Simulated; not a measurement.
# How fast states decay through SnPbO3

How good a tunnel barrier is SnPbO3, and along which direction does it leak most?

Program: an electronic-structure code. Level of theory: PBE DFT, plane waves, PAW files, in the first sound run; inputs show where later runs differ. Results are calculated unless marked as measured.

## (1) Set-up

Symmetry: Pm-3m, No. 221, cubic system. The conventional cell has a = 4.128 Å, b = 4.128 Å, c = 4.128 Å, α = 90.00°, β = 90.00°, γ = 90.00°. Sn has 6 O at 2.06 Å nearest. Nearest to Pb lie 12 O at 2.92 Å. O has 2 Sn at 2.06 Å nearest. Farther neighbours and most contacts between anions are not listed.

Structure file:

```cif
data_structure
_symmetry_space_group_name_H-M 'Pm-3m'
_symmetry_Int_Tables_number 221
_cell_length_a 4.1277
_cell_length_b 4.1277
_cell_length_c 4.1277
_cell_angle_alpha 90.000
_cell_angle_beta 90.000
_cell_angle_gamma 90.000
_cell_volume 70.33
loop_
_atom_site_label
_atom_site_type_symbol
_atom_site_symmetry_multiplicity
_atom_site_Wyckoff_symbol
_atom_site_fract_x
_atom_site_fract_y
_atom_site_fract_z
_atom_site_occupancy
Sn1 Sn 1 b 0.50000 0.50000 0.50000 1
Pb1 Pb 1 a 0.00000 0.00000 0.00000 1
O1 O 3 c 0.50000 0.50000 0.00000 1
```

## (2) Band edges

The energy window and the wavevectors of the next steps follow from the band edges, so these are searched first, off the mesh as well.

Input file input.yaml:

```yaml
crystal:
  lattice:
    - [4.127671, 0.0, 0.0]
    - [0.0, 4.127671, 0.0]
    - [0.0, 0.0, 4.127671]
  atoms:
    - { symbol: Sn, position: [0.5, 0.5, 0.5] }
    - { symbol: Pb, position: [0.0, 0.0, 0.0] }
    - { symbol: O, position: [0.5, 0.5, 0.0] }
    - { symbol: O, position: [0.5, 0.0, 0.5] }
    - { symbol: O, position: [0.0, 0.5, 0.5] }
kpoints:
  mp_grid: { grid: [6, 6, 6] }
  band_path: { path: [VBM, CBM], npoints: 30 }
scf:
  occupations: { method: fixed }
hamiltonian:
  xc: pbe
output:
  eigenvalues: true
```

Started as:

```bash
dft run input.yaml --threads 2 --pin off --max-ram 4096MiB --backend cpu --events-out ev --progress --plain --runs-dir out
```

Numbers of over 12 decimals in the logs are rounded to 6 here.

The program printed:

```text
Engine: dft, aarch64-unknown-linux-gnu
Pseudopotentials: kind: paw
Pseudopotential: Sn, paw, valence charge 14, recommended cutoff 420 eV (normal), Sn.paw
Pseudopotential: Pb, paw, valence charge 14, recommended cutoff 420 eV (normal), Pb.paw
Pseudopotential: O, paw, valence charge 6, recommended cutoff 420 eV (normal), O.paw
Functional definition: PBE
  parameter kappa = 0.804
  parameter beta = 0.066725
  exchange = pbe_x(kappa = kappa, mu = beta*pi^2/3)
  correlation = pbe_c(beta = beta)
Crystal: 5 atoms, lattice volume = 70.326 Å³
Basis set: ecut = 420 eV, 1357 PW (Γ)
Bands: 28, of which v1, the nominal top of the filled ones, is band 23 counted from 1 (22 counted from 0)
Symmetry: 48 space group operations
Space group: Pm-3m (ITA 221), of the structure as read, at distance tolerance 4.1e-5 Å
k-points: 20 of 216
Non-local potential: Sn, projectors of the file, l = 0: 2, l = 1: 2, l = 2: 2, l = 3: 2
Non-local potential: Pb, projectors of the file, l = 0: 2, l = 1: 2, l = 2: 2, l = 3: 2
Non-local potential: O, projectors of the file, l = 0: 2, l = 1: 2, l = 2: 1
PAW form: soft (Blöchl's): semilocal exchange-correlation on the pseudo side does not see the compensation charge
PAW one-centre angular grid: Sn, 590 points (default); XC on 64 Gauss nodes
PAW one-centre angular grid: Pb, 590 points (default); XC on 64 Gauss nodes
PAW one-centre angular grid: O, 110 points (default); XC on 64 Gauss nodes
Initial density: superposition of atomic densities (neutral atoms: chi_scale 0, normalization atom), corrected by the library's trained network
Initial wavefunctions: pseudopotential atomic-orbital guess
Functional: x = pbe(κ = 0.804, μ = 0.219515), c = pbe(β = 0.066725)
SCF iter   1: F=—  HF=-19632.105562 eV  |F-HF|=—  |Δ(HF+E_count)|=         —  Δρ=1.29e-3  dr2=5.05e-4  ethr=1.77e-3  ⟨swp⟩=4.8  Hψ=2209  notcnv=0  defer=51
preconditioner: auto → Resta (q_TF=auto, 2.542 Å⁻¹)  ε∞=4.1  [insulator: Δε(μ)=1.017 eV  Ē_g=17.099 eV  n_scr=18 (ndim 8)  ℏωp=30.0 eV  f_vac=0.000  ε∞_Penn≈4.1]
SCF iter   2: F=—  HF=-19632.105861 eV  |F-HF|=—  |Δ(HF+E_count)|=   2.99e-4  Δρ=6.68e-4  dr2=1.09e-4  ethr=1.10e-6  ⟨swp⟩=2.5  Hψ=1248  notcnv=0  defer=55
SCF iter   3: F=—  HF=-19632.106035 eV  |F-HF|=—  |Δ(HF+E_count)|=   1.73e-4  Δρ=2.09e-4  dr2=2.04e-5  ethr=2.37e-7  ⟨swp⟩=2.3  Hψ=799  notcnv=0  defer=51
SCF iter   4: F=—  HF=-19632.106050 eV  |F-HF|=—  |Δ(HF+E_count)|=   1.56e-5  Δρ=5.60e-5  dr2=1.58e-6  ethr=4.43e-8  ⟨swp⟩=2.0  Hψ=834  notcnv=0  defer=30
SCF iter   5: F=—  HF=-19632.106052 eV  |F-HF|=—  |Δ(HF+E_count)|=   1.40e-6  Δρ=2.49e-5  dr2=4.23e-7  ethr=3.44e-9  ⟨swp⟩=2.0  Hψ=988  notcnv=0  defer=30
SCF iter   6: F=-19632.106052 eV  HF=-19632.106052 eV  |F-HF|=1.20e-8  |Δ(HF+E_count)|=  7.71e-10  Δρ=4.31e-6  dr2=1.58e-8  ethr=2.17e-10  ⟨swp⟩=7.2  Hψ=2670  notcnv=0
SCF 1 converged in 6 iterations: F = -19632.106052 eV  dr2 = 1.58e-8
  greatest PAW one-centre occupation: 0.996 electrons in one spin orbital (limit 2), on the Sn atom at site 0 (counted from 0), in its partial waves of l = 2
NSCF: frozen V_eff on 20 k-points
NSCF: frozen V_eff on 20 k-points
[...]
SCF converged after 6 iterations
Free energy (F): -19632.106052 eV
Harris-Foulkes:  -19632.106052 eV  (|F-HF|=1.20e-8)
Internal energy: -19632.106052 eV  (E = F + TS)
E sigma→0 (E₀):  -19632.106052 eV
Fermi energy:    9.592432 eV
--- Per-component energies (eV) ---
  E_band       = -67.505401
  E_kinetic    = 998.883684
  E_local      = -2608.021861  (includes V_loc(G=0)·N_el)
  E_nonlocal   = 465.298360
  E_hartree    = 1196.767460
  E_xc         = -822.061028
  E_vxc        = -508.322761  (∫ρ·V_xc dr)
  E_paw        = -15024.211080  (= ΣΔE_a)
  E_vpaw       = -808.881849  (= ΣTr[D̂ρ^β])
  E_aug_tail   = 0.007459  (compensation charges beyond the density's cutoff)
  E_ewald      = -3838.769046
  E_smearing   = -0.000000  (= −TS)
  E_closure    = -0.000000  (closes the sum)
  Σ components = -19632.106052   (vs F -19632.106052, Δ=0.00e0)
--- Band table (eV; the first three rows and the last of 20) ---
  k-point 0: bands = [... 19 lower, 8.3053, 8.5781, 8.5781, 8.5781, 10.5972, 16.3375, 16.3375, 16.3375, ... 1 higher]
  k-point 1: bands = [... 19 lower, 8.2520, 8.5189, 8.5689, 8.5689, 11.4998, 15.1615, 16.0535, 16.0535, ... 1 higher]
  k-point 2: bands = [... 19 lower, 8.4055, 8.6322, 8.6322, 8.7366, 12.8340, 13.9055, 15.5533, 15.5533, ... 1 higher]
  k-point 19: bands = [... 19 lower, 8.8109, 9.5666, 9.5666, 9.5666, 15.6671, 15.6671, 15.6671, 16.6494, ... 1 higher]
```

The job ended after 7.7 s (2 threads of Arm Neoverse N1, shared host; peak memory 0.34 GiB; 14 s of CPU time).

Reading the cycles: dr2 is the Hartree energy of the density residual (eV), the measure of convergence; HF is the Harris–Foulkes estimate of the energy, which meets the free energy F at convergence.

Numbers from this step:

```yaml
free_energy: -19632.1061 eV
fermi_energy: 9.592 eV
gap_on_the_k_mesh: 1.005 eV
gap_on_path: 1.005 eV, by band count; negative where bands overlap
direct_gap_on_path: 2.019 eV
edge_places_on_path: 0, 1.076 1/A along the path
```

Electronic bands along the path, in eV, zero at the Fermi level (highest filled level under fixed occupations); v1 is the highest filled band, c1 the lowest empty one:

```csv
point,v4,v3,v2,v1,c1,c2,c3,c4
VBM,-1.25,-0.80,-0.75,0.00,4.65,4.65,4.65,7.07
halfway,-1.35,-1.13,-0.72,-0.62,3.54,4.71,5.33,5.67
CBM,-1.29,-1.01,-1.01,-1.01,1.00,6.75,6.75,6.75
```

The searched edges give 1.00 eV, as on the mesh.

## (3) Complex bands

This step: PBE DFT, plane waves, PAW files; complex bands by layer matching along the plane's normal.

The same crystal is laid in a cell whose first two vectors span the (110) plane (indices of the standard conventional cell, whose axes can be ordered otherwise than in the bulk input). At fixed energy and wavevector in the plane the solver finds all kz, real and complex. A few wavevectors are listed, (0, 0), (-0.5, -0.4896) and (0.5, 0) in units of the plane's reciprocal vectors; the slowest state needn't be among them.

Input file input.yaml:

```yaml
crystal:
  lattice:
    - [4.127671, 0.0, 0.0]
    - [0.0, 5.8374083092, 0.0]
    - [0.0, 2.9187041546, 2.9187041546]
  atoms:
    - { symbol: Sn, position: [0.5, 0.5, 0.0] }
    - { symbol: Pb, position: [0.0, 0.0, 0.0] }
    - { symbol: O, position: [0.0, 0.5, 0.0] }
    - { symbol: O, position: [0.5, 0.5, 0.5] }
    - { symbol: O, position: [0.5, 0.0, 0.5] }
kpoints:
  mp_grid: { grid: [8, 8, 8] }
scf:
  occupations: { method: fixed }
hamiltonian:
  xc: pbe
output:
  eigenvalues: true
  transmission:
    leads: [[0, 0]]
    kpoints: [[0.0, 0.0], [-0.5, -0.4896], [0.5, 0.0]]
    e_range: [-1.0, 2.0]
    de: 0.06
```

The program printed:

```text
[...]
Crystal: 5 atoms, lattice volume = 70.326 Å³
Basis set: ecut = 420 eV, 1357 PW (Γ)
Bands: 28, of which v1, the nominal top of the filled ones, is band 23 counted from 1 (22 counted from 0)
Symmetry: 48 space group operations
[...]
k-points: 35 of 512
[...]
SCF iter   1: F=—  HF=-19632.106003 eV  |F-HF|=—  |Δ(HF+E_count)|=         —  Δρ=1.28e-3  dr2=4.97e-4  ethr=1.77e-3  ⟨swp⟩=4.7  Hψ=3877  notcnv=0  defer=94
[...]
SCF iter   6: F=-19632.106425 eV  HF=-19632.106425 eV  |F-HF|=1.14e-8  |Δ(HF+E_count)|=   1.75e-8  Δρ=4.26e-6  dr2=1.60e-8  ethr=2.17e-10  ⟨swp⟩=7.4  Hψ=4763  notcnv=0
SCF 1 converged in 6 iterations: F = -19632.106425 eV  dr2 = 1.60e-8
[...]
transmission: 4 of 12 steps passed
transmission: 8 of 12 steps passed
transmission: 12 of 12 steps passed
SCF converged after 6 iterations
Free energy (F): -19632.106425 eV
[...]
Internal energy: -19632.106425 eV  (E = F + TS)
E sigma→0 (E₀):  -19632.106425 eV
Fermi energy:    9.592379 eV
[...]
--- Band table (eV; the first three rows and the last of 35) ---
  k-point 0: bands = [... 19 lower, 8.3053, 8.5780, 8.5780, 8.5780, 10.5972, 16.3375, 16.3375, 16.3375, ... 1 higher]
  k-point 1: bands = [... 19 lower, 8.2985, 8.5129, 8.5420, 8.6566, 11.5550, 15.3093, 15.7192, 16.0025, ... 1 higher]
  k-point 2: bands = [... 19 lower, 8.2435, 8.4573, 8.8763, 8.9675, 13.1330, 14.3046, 14.9263, 15.2653, ... 1 higher]
  k-point 34: bands = [... 19 lower, 8.8108, 9.5666, 9.5666, 9.5666, 15.6671, 15.6671, 15.6671, 16.6494, ... 1 higher]
--- Transmission ---
  basis      : 203 plane waves across, 4 finite elements along
  points     : 3, as listed
  energies   : 51 from -1.000000 to 2.000000 eV about the Fermi level, 0.060000 eV apart; the leads are filled to 0.502407 eV, and channels, transmission and decay are at 0.500000 eV
  crystal 0  : Sn1Pb1O3, at the sites [0, 0], period 2.9187 Å: whole cells are its period
    offset         : up to 0.0000 Å between an atom of the period and one for which it stands
    channels       : 0.000000e0 a spin
    conductance    : none, the energies end too early or step too widely for 300 K: set another output.transmission.e_range or a lower de, or, where they end at an eighth of basis.ecutwfc, a higher one
    slowest decay  : 0.1586 /Å at (0.0000, 0.0000)
```

The job ended after 52 s (2 threads; peak memory 0.57 GiB; 1.7 min of CPU time).

Numbers from this step:

| Property | Result |
| --- | --- |
| free energy | -19632.1064 eV |
| level to which the leads are filled | 0.5024 eV from the Fermi level |
| decay constant at the filling level, zone centre | 0.1586 Å⁻¹ |
| decay constant at the filling level, slowest listed point | 0.1586 Å⁻¹ |

K parallel (0, 0); values up to 1.5 1/Å, a degenerate pair printed once or twice; energies at which all values exceed this have no row. The Im kz of the slowest decaying states by energy, zero at the highest filled level on the SCF mesh:

```csv
energy (eV),decay 1 (Å⁻¹),decay 2 (Å⁻¹),decay 3 (Å⁻¹),decay 4 (Å⁻¹)
-1.000,0.0804,0.168,0.217,0.333
-0.820,0.183,0.189,0.334,0.434
-0.580,0.0716,0.190,0.205,0.440
-0.400,0.192,0.209,0.253,0.496
-0.220,0.208,0.240,0.304,0.530
0.020,0.0740,0.200,0.277,0.368
0.200,0.188,0.210,0.295,0.415
0.380,0.172,0.268,0.308,0.460
0.620,0.142,0.313,0.321,0.513
0.800,0.106,0.327,0.337,0.546
0.980,0.0379,0.331,0.355,0.575
1.220,0.334,0.375,0.579,0.607
1.400,0.335,0.387,0.577,0.628
1.580,0.334,0.397,0.574,0.645
1.820,0.330,0.408,0.568,0.664
2.000,0.326,0.415,0.561,0.676
```

K parallel (0, 0). The Re kz of states that move upwards by energy, zero at the highest filled level on the SCF mesh:

```csv
energy (eV),channel 1 (Å⁻¹),channel 2 (Å⁻¹),channel 3 (Å⁻¹)
-1.00,0.137,0.372,0.872
-0.88,0.336,0.444,0.951
-0.70,-0.914,0.486,0.550
-0.58,0.569,-,-
-0.40,0.687,-,-
-0.28,0.767,-,-
-0.16,0.855,-,-
0.02,-,-,-
0.14,-,-,-
0.26,-,-,-
0.44,-,-,-
0.56,-,-,-
0.74,-,-,-
0.86,-,-,-
0.98,-,-,-
1.16,0.0979,-,-
1.28,0.133,-,-
1.40,0.161,-,-
1.58,0.199,-,-
1.70,0.222,-,-
1.88,0.255,-,-
2.00,0.276,-,-
```

K parallel (-0.5, -0.4896); values up to 1.5 1/Å, a degenerate pair printed once or twice; energies at which all values exceed this have no row. Im kz of the slowest decaying states against energy, zero at the highest filled level on the SCF mesh:

```csv
energy (eV),decay 1 (Å⁻¹),decay 2 (Å⁻¹),decay 3 (Å⁻¹),decay 4 (Å⁻¹)
-1.00,0.0206,0.0397,0.0774,0.0798
-0.88,0.0367,0.0584,1.35,1.36
-0.76,0.112,1.33,1.35,1.37
-0.64,0.0718,0.0948,0.129,0.219
-0.52,0.0435,0.0839,0.103,0.105
-0.40,0.0485,0.0735,0.156,0.169
-0.28,0.209,0.218,0.240,0.378
-0.16,0.247,0.254,0.260,0.416
-0.04,0.277,0.277,0.282,0.451
0.02,0.104,0.284,0.289,0.294
0.08,0.201,0.291,0.301,0.305
0.20,0.296,0.319,0.321,0.324
0.32,0.309,0.338,0.341,0.393
0.44,0.318,0.353,0.355,0.454
0.56,0.325,0.366,0.368,0.506
0.68,0.331,0.377,0.378,0.551
0.80,0.336,0.386,0.387,0.592
0.92,0.340,0.395,0.395,0.628
1.04,0.343,0.402,0.402,0.661
1.16,0.346,0.408,0.408,0.692
1.28,0.348,0.413,0.413,0.72
1.40,0.349,0.417,0.417,0.746
1.52,0.350,0.420,0.421,0.769
1.64,0.350,0.423,0.423,0.791
1.76,0.349,0.424,0.425,0.810
1.88,0.348,0.425,0.427,0.827
2.00,0.347,0.426,0.427,0.832
```

K parallel (0.5, 0); values up to 1.5 1/Å, a degenerate pair printed once or twice; energies at which all values exceed this have no row. Table of Im kz of the slowest decaying states by energy, zero at the highest filled level on the SCF mesh:

```csv
energy (eV),decay 1 (Å⁻¹),decay 2 (Å⁻¹),decay 3 (Å⁻¹),decay 4 (Å⁻¹)
-1.00,0.0188,0.236,0.880,1.03
-0.88,0.0199,0.0652,0.828,1.01
-0.70,0.0955,0.155,0.163,0.747
-0.52,0.173,0.201,0.289,0.657
-0.40,0.214,0.224,0.348,0.584
-0.28,0.187,0.242,0.254,0.397
-0.10,0.263,0.324,0.381,0.461
0.02,0.104,0.131,0.202,0.274
0.08,0.150,0.197,0.279,0.306
0.20,0.200,0.283,0.287,0.404
0.32,0.231,0.294,0.345,0.408
0.50,0.263,0.301,0.411,0.415
0.68,0.286,0.305,0.412,0.469
0.80,0.299,0.306,0.412,0.499
0.92,0.305,0.310,0.411,0.525
1.10,0.303,0.324,0.409,0.557
1.28,0.297,0.337,0.407,0.584
1.40,0.292,0.344,0.404,0.599
1.52,0.285,0.350,0.402,0.613
1.70,0.272,0.359,0.398,0.630
1.88,0.255,0.366,0.392,0.644
2.00,0.240,0.371,0.388,0.652
```

At the listed wavevectors the last open channel is at -0.04 eV and the next at +1.04 eV on the grid. At +0.50 eV, the grid energy nearest the filling level (the middle of the gap on the SCF mesh), the slowest state at the listed wavevectors decays with κ = 0.159 Å⁻¹, its amplitude falling by e over 6.3 Å. Through 1 nm of this crystal that state's transmission falls by exp(−2 × 0.159 Å⁻¹ × 10 Å) = 0.042.

## (4) Decay over the two-dimensional zone

The listed points could miss the slowest state, so one energy near mid-gap is solved on a mesh of 10×10.

Changes to input.yaml since step 3:

```diff
@@ -19,6 +19,2 @@
   eigenvalues: true
-  transmission:
-    leads: [[0, 0]]
-    kpoints: [[0.0, 0.0], [-0.5, -0.4896], [0.5, 0.0]]
-    e_range: [-1.0, 2.0]
-    de: 0.06
+  transmission: { leads: [[0, 0]], kmesh: [10, 10], e_range: [0.5, 0.51], de: 0.05 }
```

The program printed:

```text
[...]
Crystal: 5 atoms, lattice volume = 70.326 Å³
Basis set: ecut = 420 eV, 1357 PW (Γ)
Bands: 28, of which v1, the nominal top of the filled ones, is band 23 counted from 1 (22 counted from 0)
Symmetry: 48 space group operations
[...]
k-points: 35 of 512
[...]
SCF iter   1: F=—  HF=-19632.106003 eV  |F-HF|=—  |Δ(HF+E_count)|=         —  Δρ=1.28e-3  dr2=4.97e-4  ethr=1.77e-3  ⟨swp⟩=4.7  Hψ=3877  notcnv=0  defer=94
[...]
SCF iter   6: F=-19632.106425 eV  HF=-19632.106425 eV  |F-HF|=1.14e-8  |Δ(HF+E_count)|=   1.75e-8  Δρ=4.26e-6  dr2=1.60e-8  ethr=2.17e-10  ⟨swp⟩=7.4  Hψ=4763  notcnv=0
SCF 1 converged in 6 iterations: F = -19632.106425 eV  dr2 = 1.60e-8
[...]
transmission: 16 of 144 steps passed
transmission: 32 of 144 steps passed
[...]
transmission: 144 of 144 steps passed
SCF converged after 6 iterations
Free energy (F): -19632.106425 eV
[...]
Internal energy: -19632.106425 eV  (E = F + TS)
E sigma→0 (E₀):  -19632.106425 eV
Fermi energy:    9.592379 eV
[...]
--- Band table (eV; the first three rows and the last of 35) ---
  k-point 0: bands = [... 19 lower, 8.3053, 8.5780, 8.5780, 8.5780, 10.5972, 16.3375, 16.3375, 16.3375, ... 1 higher]
  k-point 1: bands = [... 19 lower, 8.2985, 8.5129, 8.5420, 8.6566, 11.5550, 15.3093, 15.7192, 16.0025, ... 1 higher]
  k-point 2: bands = [... 19 lower, 8.2435, 8.4573, 8.8763, 8.9675, 13.1330, 14.3046, 14.9263, 15.2653, ... 1 higher]
  k-point 34: bands = [... 19 lower, 8.8108, 9.5666, 9.5666, 9.5666, 15.6671, 15.6671, 15.6671, 16.6494, ... 1 higher]
--- Transmission ---
  basis      : 203 plane waves across, 4 finite elements along
  points     : 36, standing for a mesh of 10 x 10
  energies   : 1 from 0.500000 to 0.500000 eV about the Fermi level; the leads are filled to 0.502407 eV, and channels, transmission and decay are at 0.500000 eV
  crystal 0  : Sn1Pb1O3, at the sites [0, 0], period 2.9187 Å: whole cells are its period
[...]
channels       : 0.000000e0 a spin
    conductance    : none, crystal 0 has no channel at the energies, or these end too early or step too widely for 300 K: set another output.transmission.e_range or a lower de, or, where they end at an eighth of basis.ecutwfc, a higher one
    slowest decay  : 0.1586 /Å at (0.0000, 0.0000)
```

Run time: 58 s. Hardware: 2 threads; peak memory 0.57 GiB; 1.9 min of CPU time.

This step gave:

| Quantity | Value |
| --- | --- |
| least decay constant on the mesh | 0.1586 Å⁻¹ |

Slowest decay constant (1/Å; 0 where a channel is open) over k1 and k2. At 0.5000 eV from the Fermi level.

Ten even steps from '_' (0.159) to '@' (0.332):
```
@@@@%%%%**++**%%%%@@
@@%%##%%##**##%%##%%
########**==**######
****####==..==####**
****##**--__--**##**
****####==..==####**
########**==**######
@@%%##%%##**##%%##%%
@@@@%%%%**++**%%%%@@
@@@@%%%%**==**%%%%@@
```
Columns: k1 (b1) from -0.5 to 0.4; rows upwards: k2 (b2) from -0.5 to 0.4.

The least value on the mesh is 0.159 Å⁻¹ at +0.50 eV. At that energy the listed points give about 0.159 Å⁻¹ by interpolation, so the mesh holds no clearly slower state.

## (5) Band edges under strain, k-mesh 8×8×8, strain -0.03

This step: PBE DFT, plane waves, PAW files.

The edges again under strain -0.03, with the ions at fixed fractions.

Input file input.yaml:

```yaml
crystal:
  lattice:
    - [4.00384087, 0.0, 0.0]
    - [0.0, 5.6622860599, 0.0]
    - [0.0, 2.83114303, 2.83114303]
  atoms:
    - { symbol: Sn, position: [0.5, 0.5, 0.0] }
    - { symbol: Pb, position: [0.0, 0.0, 0.0] }
    - { symbol: O, position: [0.0, 0.5, 0.0] }
    - { symbol: O, position: [0.5, 0.5, 0.5] }
    - { symbol: O, position: [0.5, 0.0, 0.5] }
kpoints:
  mp_grid: { grid: [8, 8, 8] }
  band_path: { path: [VBM, CBM], npoints: 30 }
scf:
  occupations: { method: fixed }
hamiltonian:
  xc: pbe
output:
  eigenvalues: true
```

The program printed:

```text
[...]
Crystal: 5 atoms, lattice volume = 64.185 Å³
Basis set: ecut = 420 eV, 1237 PW (Γ)
Bands: 28, of which v1, the nominal top of the filled ones, is band 23 counted from 1 (22 counted from 0)
Symmetry: 48 space group operations
[...]
k-points: 35 of 512
[...]
SCF iter   1: F=—  HF=-19631.835878 eV  |F-HF|=—  |Δ(HF+E_count)|=         —  Δρ=1.57e-3  dr2=5.78e-4  ethr=1.77e-3  ⟨swp⟩=4.8  Hψ=3855  notcnv=0  defer=91
[...]
SCF iter   6: F=-19631.836589 eV  HF=-19631.836589 eV  |F-HF|=1.27e-10  |Δ(HF+E_count)|=   1.51e-7  Δρ=8.53e-6  dr2=4.87e-8  ethr=2.17e-10  ⟨swp⟩=7.7  Hψ=4385  notcnv=0
SCF 1 converged in 6 iterations: F = -19631.836589 eV  dr2 = 4.87e-8
[...]
NSCF: frozen V_eff on 20 k-points
[...]
SCF converged after 6 iterations
Free energy (F): -19631.836589 eV
[...]
Internal energy: -19631.836589 eV  (E = F + TS)
E sigma→0 (E₀):  -19631.836589 eV
Fermi energy:    10.950714 eV
[...]
--- Band table (eV; the first three rows and the last of 35) ---
  k-point 0: bands = [... 19 lower, 9.5359, 9.7733, 9.7733, 9.7733, 13.1422, 18.4394, 18.4394, 18.4394, ... 1 higher]
  k-point 1: bands = [... 19 lower, 9.5353, 9.7429, 9.7793, 9.8698, 14.0274, 17.2764, 17.6887, 18.0342, ... 1 higher]
  k-point 2: bands = [... 19 lower, 9.5211, 9.6729, 10.2400, 10.3809, 15.2978, 16.4416, 16.8108, 17.1604, ... 1 higher]
  k-point 34: bands = [... 19 lower, 10.3767, 10.9117, 10.9117, 10.9117, 17.6703, 17.6703, 17.6703, 18.7545, ... 1 higher]
```

It took 9.9 s on 2 threads; peak memory 0.35 GiB; 18 s of CPU time.

This step gave:

- free energy: -19631.8366 eV
- Fermi energy: 10.95 eV
- gap on the k-mesh: 2.191 eV
- gap on path: 2.191 eV, by band count; negative where bands overlap
- direct gap on path: 3.369 eV
- edge places on path: 0, 1.110 1/A along the path

Electronic bands along the path, in eV, zero at the Fermi level (highest filled level under fixed occupations); v1 is the highest filled band, c1 the lowest empty one:

```csv
point,v4,v3,v2,v1,c1,c2,c3,c4
VBM,-1.37,-0.59,-0.49,0.00,5.01,5.14,5.14,8.37
halfway,-1.43,-1.28,-0.71,-0.57,4.35,5.49,5.86,6.21
CBM,-1.41,-1.18,-1.18,-1.18,2.19,7.49,7.49,7.49
```

The searched edges give 2.19 eV, as on the mesh.

(Part 1 of 3 ends here.)

[Logs are printed without paths, hosts, clocks, repeated set-up lines and the standing remarks that a program may print on its own settings, such as how far it seeks lower states.]

[Hosts, paths, dates, database ids (printed as entryN), source tags and the programs' standing remarks are cut or masked in the printed files.]
